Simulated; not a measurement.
# The vacancy V_I in NaI (Fm-3m) at charge −1

Wanted: the geometry of V_I at charge −1 in NaI (Fm-3m), and the states that it brings. We take a cell of 54 host atoms with 1 I taken out.

Calculated with an electronic-structure code; plane-wave PAW DFT, PBEsol; relaxation and single points of a defect supercell at fixed charge in a uniform background.

### 1. Starting point

The cell holds 53 atoms: 27 Na and 26 I. Its edges and angles: a = 13.582 Å, b = 13.582 Å, c = 13.582 Å, α = 60.0°, β = 60.0°, γ = 60.0°. It derives from NaI (space group Fm-3m). Nearest the centre at fractional (0.500, 0.500, 0.500): Na46 at 3.20 Å, Na50 at 3.20 Å, Na34 at 3.20 Å, Na28 at 3.20 Å, Na44 at 3.20 Å, Na32 at 3.20 Å, I26 at 4.53 Å, I24 at 4.53 Å. The cell carries charge −1.

Structure file:

```xyz
53
Lattice="0.0000 9.6039 9.6039 9.6039 0.0000 9.6039 9.6039 9.6039 0.0000" Properties=species:S:1:pos:R:3 pbc="T T T"
Na    0.0000    0.0000    0.0000
I     3.2013    3.2013    3.2013
Na    3.2013    3.2013    0.0000
I     6.4026    6.4026    3.2013
Na    6.4026    6.4026    0.0000
I     9.6039    9.6039    3.2013
Na    3.2013    0.0000    3.2013
I     6.4026    3.2013    6.4026
Na    6.4026    3.2013    3.2013
I     9.6039    6.4026    6.4026
Na    9.6039    6.4026    3.2013
I    12.8052    9.6039    6.4026
Na    6.4026    0.0000    6.4026
I     9.6039    3.2013    9.6039
Na    9.6039    3.2013    6.4026
I    12.8052    6.4026    9.6039
Na   12.8052    6.4026    6.4026
I    16.0065    9.6039    9.6039
Na    0.0000    3.2013    3.2013
I     3.2013    6.4026    6.4026
Na    3.2013    6.4026    3.2013
I     6.4026    9.6039    6.4026
Na    6.4026    9.6039    3.2013
I     9.6039   12.8052    6.4026
Na    3.2013    3.2013    6.4026
I     6.4026    6.4026    9.6039
Na    6.4026    6.4026    6.4026
Na    9.6039    9.6039    6.4026
I    12.8052   12.8052    9.6039
Na    6.4026    3.2013    9.6039
I     9.6039    6.4026   12.8052
Na    9.6039    6.4026    9.6039
I    12.8052    9.6039   12.8052
Na   12.8052    9.6039    9.6039
I    16.0065   12.8052   12.8052
Na    0.0000    6.4026    6.4026
I     3.2013    9.6039    9.6039
Na    3.2013    9.6039    6.4026
I     6.4026   12.8052    9.6039
Na    6.4026   12.8052    6.4026
I     9.6039   16.0065    9.6039
Na    3.2013    6.4026    9.6039
I     6.4026    9.6039   12.8052
Na    6.4026    9.6039    9.6039
I     9.6039   12.8052   12.8052
Na    9.6039   12.8052    9.6039
I    12.8052   16.0065   12.8052
Na    6.4026    6.4026   12.8052
I     9.6039    9.6039   16.0065
Na    9.6039    9.6039   12.8052
I    12.8052   12.8052   16.0065
Na   12.8052   12.8052   12.8052
I    16.0065   16.0065   16.0065
```

Screening for the image-charge correction: ε∞ = 3.48, ε0 = 7.34, from a response run on this crystal (DFPT, PBEsol) at that run's own cell.

The cell's shortest repeat is 13.6 Å.

### 2. Geometry, PBEsol

Each atom starts 0.05 Å or so off its site in a random direction: a symmetric start keeps its symmetry, and would miss off-centre moves and Jahn–Teller distortions. Forces are taken at one point at (¼, ¼, ¼). The cell holds 1 electron more than the neutral one, with a uniform background that keeps it neutral on the whole.

File qm1.relax/input.yaml:

```yaml
crystal:
  lattice:
    - [0.0, 3.20130261, 3.20130261]
    - [3.20130261, 0.0, 3.20130261]
    - [3.20130261, 3.20130261, 0.0]
  atoms:
    - { symbol: Na, position: [0.0, 0.0, 0.0] }
    - { symbol: I, position: [0.5, 0.5, 0.5] }
  supercell: [3, 3, 3]
  defects: [{ vacancy: 27 }]
total_charge: -1
basis:
  ecutwfc: 420
  xc_grid: 2
hamiltonian:
  xc: pbesol
  pseudopotentials: { kind: paw, paw: { folder: soft_1 }, xc_functional: pbe }
kpoints:
  mp_grid: { grid: [1, 1, 1], shift: [0.25, 0.25, 0.25] }
scf:
  occupations: { method: fixed }
  max_iter: 60
output:
  forces: true
  charged_corrections: { epsilon: 3.48, static_epsilon: 7.34 }
relax:
  f_tol: 0.02
  max_steps: 80
  random_displacement: { amplitude: 0.05, seed: 3542 }
checkpoint:
  write: "../qm1.relax.run"
  compress: false
  write_wavefunctions: true
  write_every: 100000
```

The run is started by

```console
dft run input.yaml --threads 4 --pin off --max-ram 15073MiB --backend cpu --events-out ev --progress --plain --runs-dir out
```

Numbers of over 12 decimals in the logs are rounded to 6 here.

The program printed:

```text
[... repeated set-up lines and file paths are left out, and long positions are rounded to six places ...]
Engine: dft, aarch64-unknown-linux-gnu
Pseudopotentials: kind: paw
Pseudopotential: Na, paw, valence charge 9, recommended cutoff 420 eV (normal), soft_1/Na.paw
Pseudopotential: I, paw, valence charge 17, recommended cutoff 420 eV (normal), soft_1/I.paw
Functional definition: PBEsol
  exchange = pbesol_x
  correlation = pbesol_c
Crystal: 53 atoms, lattice volume = 1771.634 Å³
Basis set: ecut = 420 eV, 34621 PW (Γ), exchange–correlation on 192×192×192 points (8 copies of the dense FFT grid, shifted against one another)
Bands: 412, of which v1, the nominal top of the filled ones, is band 343 counted from 1 (342 counted from 0)
Symmetry: 1 space group operations
k-points: 1
Non-local potential: Na, projectors of the file, l = 0: 3, l = 1: 2, l = 2: 1
Non-local potential: I, projectors of the file, l = 0: 2, l = 1: 2, l = 2: 2, l = 3: 1
PAW form: soft (Blöchl's): semilocal exchange-correlation on the pseudo side does not see the compensation charge
PAW frozen core: Na, regenerated for the run's functional, and the local potential with it (the file was generated under x = pbe(κ = 0.804, μ = 0.219515), c = pbe(β = 0.066725))
PAW frozen core: I, regenerated for the run's functional, and the local potential with it (the file was generated under x = pbe(κ = 0.804, μ = 0.219515), c = pbe(β = 0.066725))
PAW one-centre angular grid: Na, 110 points (default); XC on 64 Gauss nodes
PAW one-centre angular grid: I, 590 points (default); XC on 64 Gauss nodes
Initial density: superposition of atomic densities (chi_scale 0.1, normalization cell, long waves kept (reshape's long-wave potential 0.23 eV rms))
Initial wavefunctions: pseudopotential atomic-orbital guess
Functional: x = pbesol(κ = 0.804, μ = 0.123457), c = pbesol(β = 0.046)
SCF iter   1: F=—  HF=-233181.461827 eV  |F-HF|=—  |Δ(HF+E_count)|=         —  Δρ=5.98e-2  dr2=7.19e1  ethr=3.10e-3  ⟨swp⟩=5.0  Hψ=1114  notcnv=0  defer=66
preconditioner: auto → Resta (q_TF=auto, 2.329 Å⁻¹)  ε∞=3.0  [insulator: Δε(μ)=1.528 eV  Ē_g=9.036 eV  n_scr=338 (ndim 8)  ℏωp=12.8 eV  f_vac=0.026  ε∞_Penn≈3.0]
SCF iter   2: F=—  HF=-233152.682092 eV  |F-HF|=—  |Δ(HF+E_count)|=    2.88e1  Δρ=1.98e-2  dr2=1.05e1  ethr=3.10e-3  ⟨swp⟩=3.0  Hψ=809  notcnv=0  defer=67
SCF iter   3: F=—  HF=-233148.498921 eV  |F-HF|=—  |Δ(HF+E_count)|=    4.18e0  Δρ=5.61e-3  dr2=8.22e-1  ethr=1.52e-3  ⟨swp⟩=3.0  Hψ=654  notcnv=0  defer=65
SCF iter   4: F=—  HF=-233148.266522 eV  |F-HF|=—  |Δ(HF+E_count)|=   2.32e-1  Δρ=1.23e-3  dr2=4.60e-2  ethr=1.20e-4  ⟨swp⟩=4.0  Hψ=806  notcnv=0  defer=67
SCF iter   5: F=—  HF=-233148.265640 eV  |F-HF|=—  |Δ(HF+E_count)|=   8.82e-4  Δρ=4.13e-4  dr2=3.42e-3  ethr=6.71e-6  ⟨swp⟩=3.0  Hψ=456  notcnv=0  defer=67
SCF iter   6: F=—  HF=-233148.265152 eV  |F-HF|=—  |Δ(HF+E_count)|=   4.88e-4  Δρ=1.12e-4  dr2=5.50e-4  ethr=4.98e-7  ⟨swp⟩=3.0  Hψ=694  notcnv=0  defer=67
SCF iter   7: F=—  HF=-233148.265329 eV  |F-HF|=—  |Δ(HF+E_count)|=   1.77e-4  Δρ=3.39e-5  dr2=7.20e-5  ethr=8.02e-8  ⟨swp⟩=2.0  Hψ=491  notcnv=0  defer=67
SCF iter   8: F=-233148.265363 eV  HF=-233148.265360 eV  |F-HF|=2.20e-6  |Δ(HF+E_count)|=   3.09e-5  Δρ=9.28e-6  dr2=2.36e-6  ethr=1.46e-9  ⟨swp⟩=5.0  Hψ=1229  notcnv=0
SCF 1 converged in 8 iterations: F = -233148.265363 eV  dr2 = 2.36e-6
  greatest PAW one-centre occupation: 0.999 electrons in one spin orbital (limit 2), on the Na atom at site 49 (counted from 0), in its partial waves of l = 0
relax step   1: F+E_penalty+E_count = -233148.26536252 eV  Δ(F+E_penalty+E_count) = +0.000e0 eV  max|allowed force component| = 2.268e-1 eV/Å  Δτ_max = 0.0000 Å  (8 SCF iters, dr2 threshold 1.00e-5 eV, accepted)
[... the SCF cycles and remarks between the steps are left out from here to the last step ...]
relax step   2: F+E_penalty+E_count = -233148.46493519 eV  Δ(F+E_penalty+E_count) = -1.996e-1 eV  max|allowed force component| = 1.739e-1 eV/Å  Δτ_max = 0.1464 Å  (6 SCF iters, dr2 threshold 3.22e-6 eV, accepted)
relax step   3: F+E_penalty+E_count = -233148.60909150 eV  Δ(F+E_penalty+E_count) = -1.442e-1 eV  max|allowed force component| = 6.941e-2 eV/Å  Δτ_max = 0.1937 Å  (7 SCF iters, dr2 threshold 1.89e-6 eV, accepted)
relax step   4: F+E_penalty+E_count = -233148.63880554 eV  Δ(F+E_penalty+E_count) = -2.971e-2 eV  max|allowed force component| = 2.707e-2 eV/Å  Δτ_max = 0.1045 Å  (6 SCF iters, dr2 threshold 7.67e-7 eV, accepted)
SCF iter   1: F=—  HF=-233148.644224 eV  |F-HF|=—  |Δ(HF+E_count)|=         —  Δρ=6.30e-4  dr2=5.67e-3  ethr=1.57e-5  ⟨swp⟩=6.0  Hψ=690  notcnv=0  defer=67
SCF iter   2: F=—  HF=-233148.642563 eV  |F-HF|=—  |Δ(HF+E_count)|=   1.66e-3  Δρ=3.37e-4  dr2=1.35e-3  ethr=8.27e-7  ⟨swp⟩=2.0  Hψ=569  notcnv=0  defer=67
SCF iter   3: F=—  HF=-233148.641993 eV  |F-HF|=—  |Δ(HF+E_count)|=   5.70e-4  Δρ=3.25e-5  dr2=2.55e-5  ethr=1.96e-7  ⟨swp⟩=3.0  Hψ=671  notcnv=0  defer=67
SCF iter   4: F=—  HF=-233148.640744 eV  |F-HF|=—  |Δ(HF+E_count)|=   1.25e-3  Δρ=9.31e-6  dr2=2.36e-6  ethr=3.71e-9  ⟨swp⟩=2.0  Hψ=503  notcnv=0  defer=67
SCF iter   5: F=—  HF=-233148.640744 eV  |F-HF|=—  |Δ(HF+E_count)|=   3.31e-7  Δρ=2.64e-6  dr2=1.99e-7  ethr=3.44e-10  ⟨swp⟩=2.0  Hψ=458  notcnv=0  defer=67
SCF iter   6: F=-233148.640744 eV  HF=-233148.640744 eV  |F-HF|=6.00e-9  |Δ(HF+E_count)|=   3.63e-8  Δρ=7.04e-7  dr2=1.13e-8  ethr=1.46e-11  ⟨swp⟩=5.0  Hψ=1375  notcnv=0
SCF 5 converged in 6 iterations: F = -233148.640744 eV  dr2 = 1.13e-8
relax step   5: F+E_penalty+E_count = -233148.64074415 eV  Δ(F+E_penalty+E_count) = -1.939e-3 eV  max|allowed force component| = 5.727e-3 eV/Å  Δτ_max = 0.0154 Å  (6 SCF iters, accepted)
NSCF: frozen V_eff on 1 k-points
the band table was solved once a step of the walk had ended and its energy, with any forces and stress, was formed, with the checks that follow a solve (1883 applications of the Hamiltonian). They found nothing against the state; [...]
SCF converged after 6 iterations
Free energy (F): -233148.640744 eV
Harris-Foulkes:  -233148.640744 eV  (|F-HF|=6.00e-9)
Internal energy: -233148.640744 eV  (E = F + TS)
E sigma→0 (E₀):  -233148.640744 eV
Fermi energy:    5.820243 eV
--- Per-component energies (eV) ---
  E_band       = -16141.892345
  E_kinetic    = 7221.412187
  E_local      = -97530.939546  (includes V_loc(G=0)·N_el)
  E_nonlocal   = 10616.365473
  E_hartree    = 39486.565383
  E_xc         = -3778.544614
  E_vxc        = -4166.628727  (∫ρ·V_xc dr)
  E_paw        = -129989.676532  (= ΣΔE_a)
  E_vpaw       = -11255.163661  (= ΣTr[D̂ρ^β])
  E_aug_tail   = -0.063403  (compensation charges beyond the density's cutoff)
  E_ewald      = -59185.951957
  E_core_change = 12.192265  (= ΣΔE_core)
  E_smearing   = -0.000000  (= −TS)
  E_closure    = -0.000000  (closes the sum)
  E_deformation_potential = -10.247309  (in the stress; not in F)
  Σ components = -233148.640744   (vs F -233148.640744, Δ=0.00e0)
--- Forces (eV/Å), atoms counted from 1 ---
  atom   1  Na     0.00085205    -0.00023783    -0.00013146
  atom   2  I      0.00032293     0.00037904    -0.00046400
  [... 9 atoms left out ...]
  atom  12  I     -0.00034527     0.00004773     0.00084888
  [... 3 atoms left out ...]
  atom  16  I     -0.00088511    -0.00002447    -0.00033313
  [... 11 atoms left out ...]
  atom  28  Na    -0.00064766     0.00010129     0.00015326
  atom  29  I     -0.00138901    -0.00074297     0.00000766
  [... 1 atom left out ...]
  atom  31  I     -0.00036209    -0.00079159    -0.00012791
  atom  32  Na     0.00110103    -0.00059609    -0.00149040
  [... 1 atom left out ...]
  atom  34  Na     0.00257708     0.00051465     0.00066834
  [... 9 atoms left out ...]
  atom  44  Na     0.00014236     0.00036193    -0.00162570
  [... 1 atom left out ...]
  atom  46  Na     0.00067284     0.00130533    -0.00046221
  [... 3 atoms left out ...]
  atom  50  Na     0.00112615     0.00119649    -0.00010178
  [... 3 atoms left out ...]
  max |Σ_I F_I| component: 1.78e-5 eV/Å
--- Charged-cell corrections in eV (Makov–Payne, q = -1.000 e, ε = 7.340) ---
  F (periodic)     = -233148.640744  (uncorrected; the corrections below are reported, never added to it)
  E_corr1          = +0.234139  (monopole, q²α_M/2εL)
  F Makov-Payne    = -233148.406605  (F + E_corr1; no measured alignment; for a localised charge, not one spread in a band: unchecked)
  no potential alignment in this run, which stands beside a crystal: run the host's input off dft write-host-input, and read the two finished runs by dft place-levels (neither reads a slab, a wire or a sheet, whose cell leaves a vacuum)
--- Band table (eV) ---
  k-point 0: bands = ["-47.2008", "-47.2000", "-47.1998", "-47.1997", [... 404 left out ...] "10.8131", "10.9458", "10.9464", "10.9598"]
--- Relaxed structure (5 steps of the walk, 5 accepted, 0 SCFs on fresh bases) ---
  F+E_penalty+E_count = -233148.64074415 eV   max|allowed force component| = 5.727e-3 eV/Å
  atoms:
    - { symbol: Na, position: [9.441617806026427e-5, 8.755120631111163e-5, -0.000365] }
    - { symbol: I, position: [0.167216, 0.167278, 0.166731] }
    [... 9 atoms left out ...]
    - { symbol: I, position: [0.165156, 0.500140, 0.834585] }
    [... 3 atoms left out ...]
    - { symbol: I, position: [0.165199, 0.835097, 0.499607] }
    [... 11 atoms left out ...]
    - { symbol: Na, position: [0.355360, 0.355350, 0.644615] }
    - { symbol: I, position: [0.500009, 0.500206, 0.834707] }
    [... 1 atom left out ...]
    - { symbol: I, position: [0.500149, 0.835109, 0.164676] }
    - { symbol: Na, position: [0.356098, 0.644540, 0.355283] }
    [... 1 atom left out ...]
    - { symbol: Na, position: [0.356321, 0.643680, 0.643061] }
    [... 9 atoms left out ...]
    - { symbol: Na, position: [0.644622, 0.355991, 0.355292] }
    [... 1 atom left out ...]
    - { symbol: Na, position: [0.644189, 0.355900, 0.643507] }
    [... 3 atoms left out ...]
    - { symbol: Na, position: [0.645023, 0.644961, 0.354439] }
    [... 3 atoms left out ...]
```

It took 3.1 min on 4 threads of Arm Neoverse V1, shared host; peak memory 3.9 GiB; 12 min of CPU time.

The steps of the relaxation:

| step | energy less that of the first step (eV) | largest force component (eV/Å) |
| --- | --- | --- |
| 1 | 0.0000 | 0.2268 |
| 2 | -0.1996 | 0.1739 |
| 3 | -0.3437 | 0.0694 |
| 4 | -0.3734 | 0.0271 |
| 5 | -0.3754 | 0.0057 |

The atoms that moved most (Å, from the sites as typed, ahead of the random displacement, the mean shift of all atoms taken out):

| atom | dx | dy | dz | length |
| --- | --- | --- | --- | --- |
| Na34 | -0.445 | -0.003 | -0.002 | 0.445 |
| Na46 | -0.003 | -0.436 | -0.002 | 0.436 |
| Na32 | 0.001 | 0.432 | 0.004 | 0.432 |
| Na44 | 0.431 | 0.002 | 0.003 | 0.431 |
| Na28 | 0.002 | 0.002 | 0.421 | 0.421 |
| Na50 | -0.003 | -0.003 | -0.419 | 0.419 |
| I49 | -0.002 | -0.001 | -0.044 | 0.044 |
| I6 | 0.002 | 0.002 | 0.041 | 0.042 |

The largest force component ends at 0.0057 eV/Å, within the tolerance of 0.02 eV/Å. The energy fell by 0.38 eV, counted from the randomly displaced start.

The atoms nearest to the centre after the run:

| atom | distance (Å) |
| --- | --- |
| Na34 | 2.754 |
| Na46 | 2.763 |
| Na32 | 2.772 |
| Na44 | 2.773 |
| Na28 | 2.778 |
| Na50 | 2.785 |
| I12 | 4.546 |
| I24 | 4.546 |
| I29 | 4.547 |
| I39 | 4.549 |
| I16 | 4.549 |
| I10 | 4.551 |
| I22 | 4.551 |
| I33 | 4.552 |
| I45 | 4.552 |
| I43 | 4.553 |

(Continued in part 2 of 2.)

[Logs are printed without paths, hosts, clocks, repeated set-up lines and the standing remarks that a program may print on its own settings, such as how far it seeks lower states.]

[Hosts, paths, dates, database ids (printed as entryN), source tags and the programs' standing remarks are cut or masked in the printed files.]

[A defect's name tells the site on which it was built; relaxed atoms can leave that site.]

[For some hosts the program warned that the k-mesh of the response run may be too coarse for force constants and the static dielectric constant; such warnings are not shown here.]
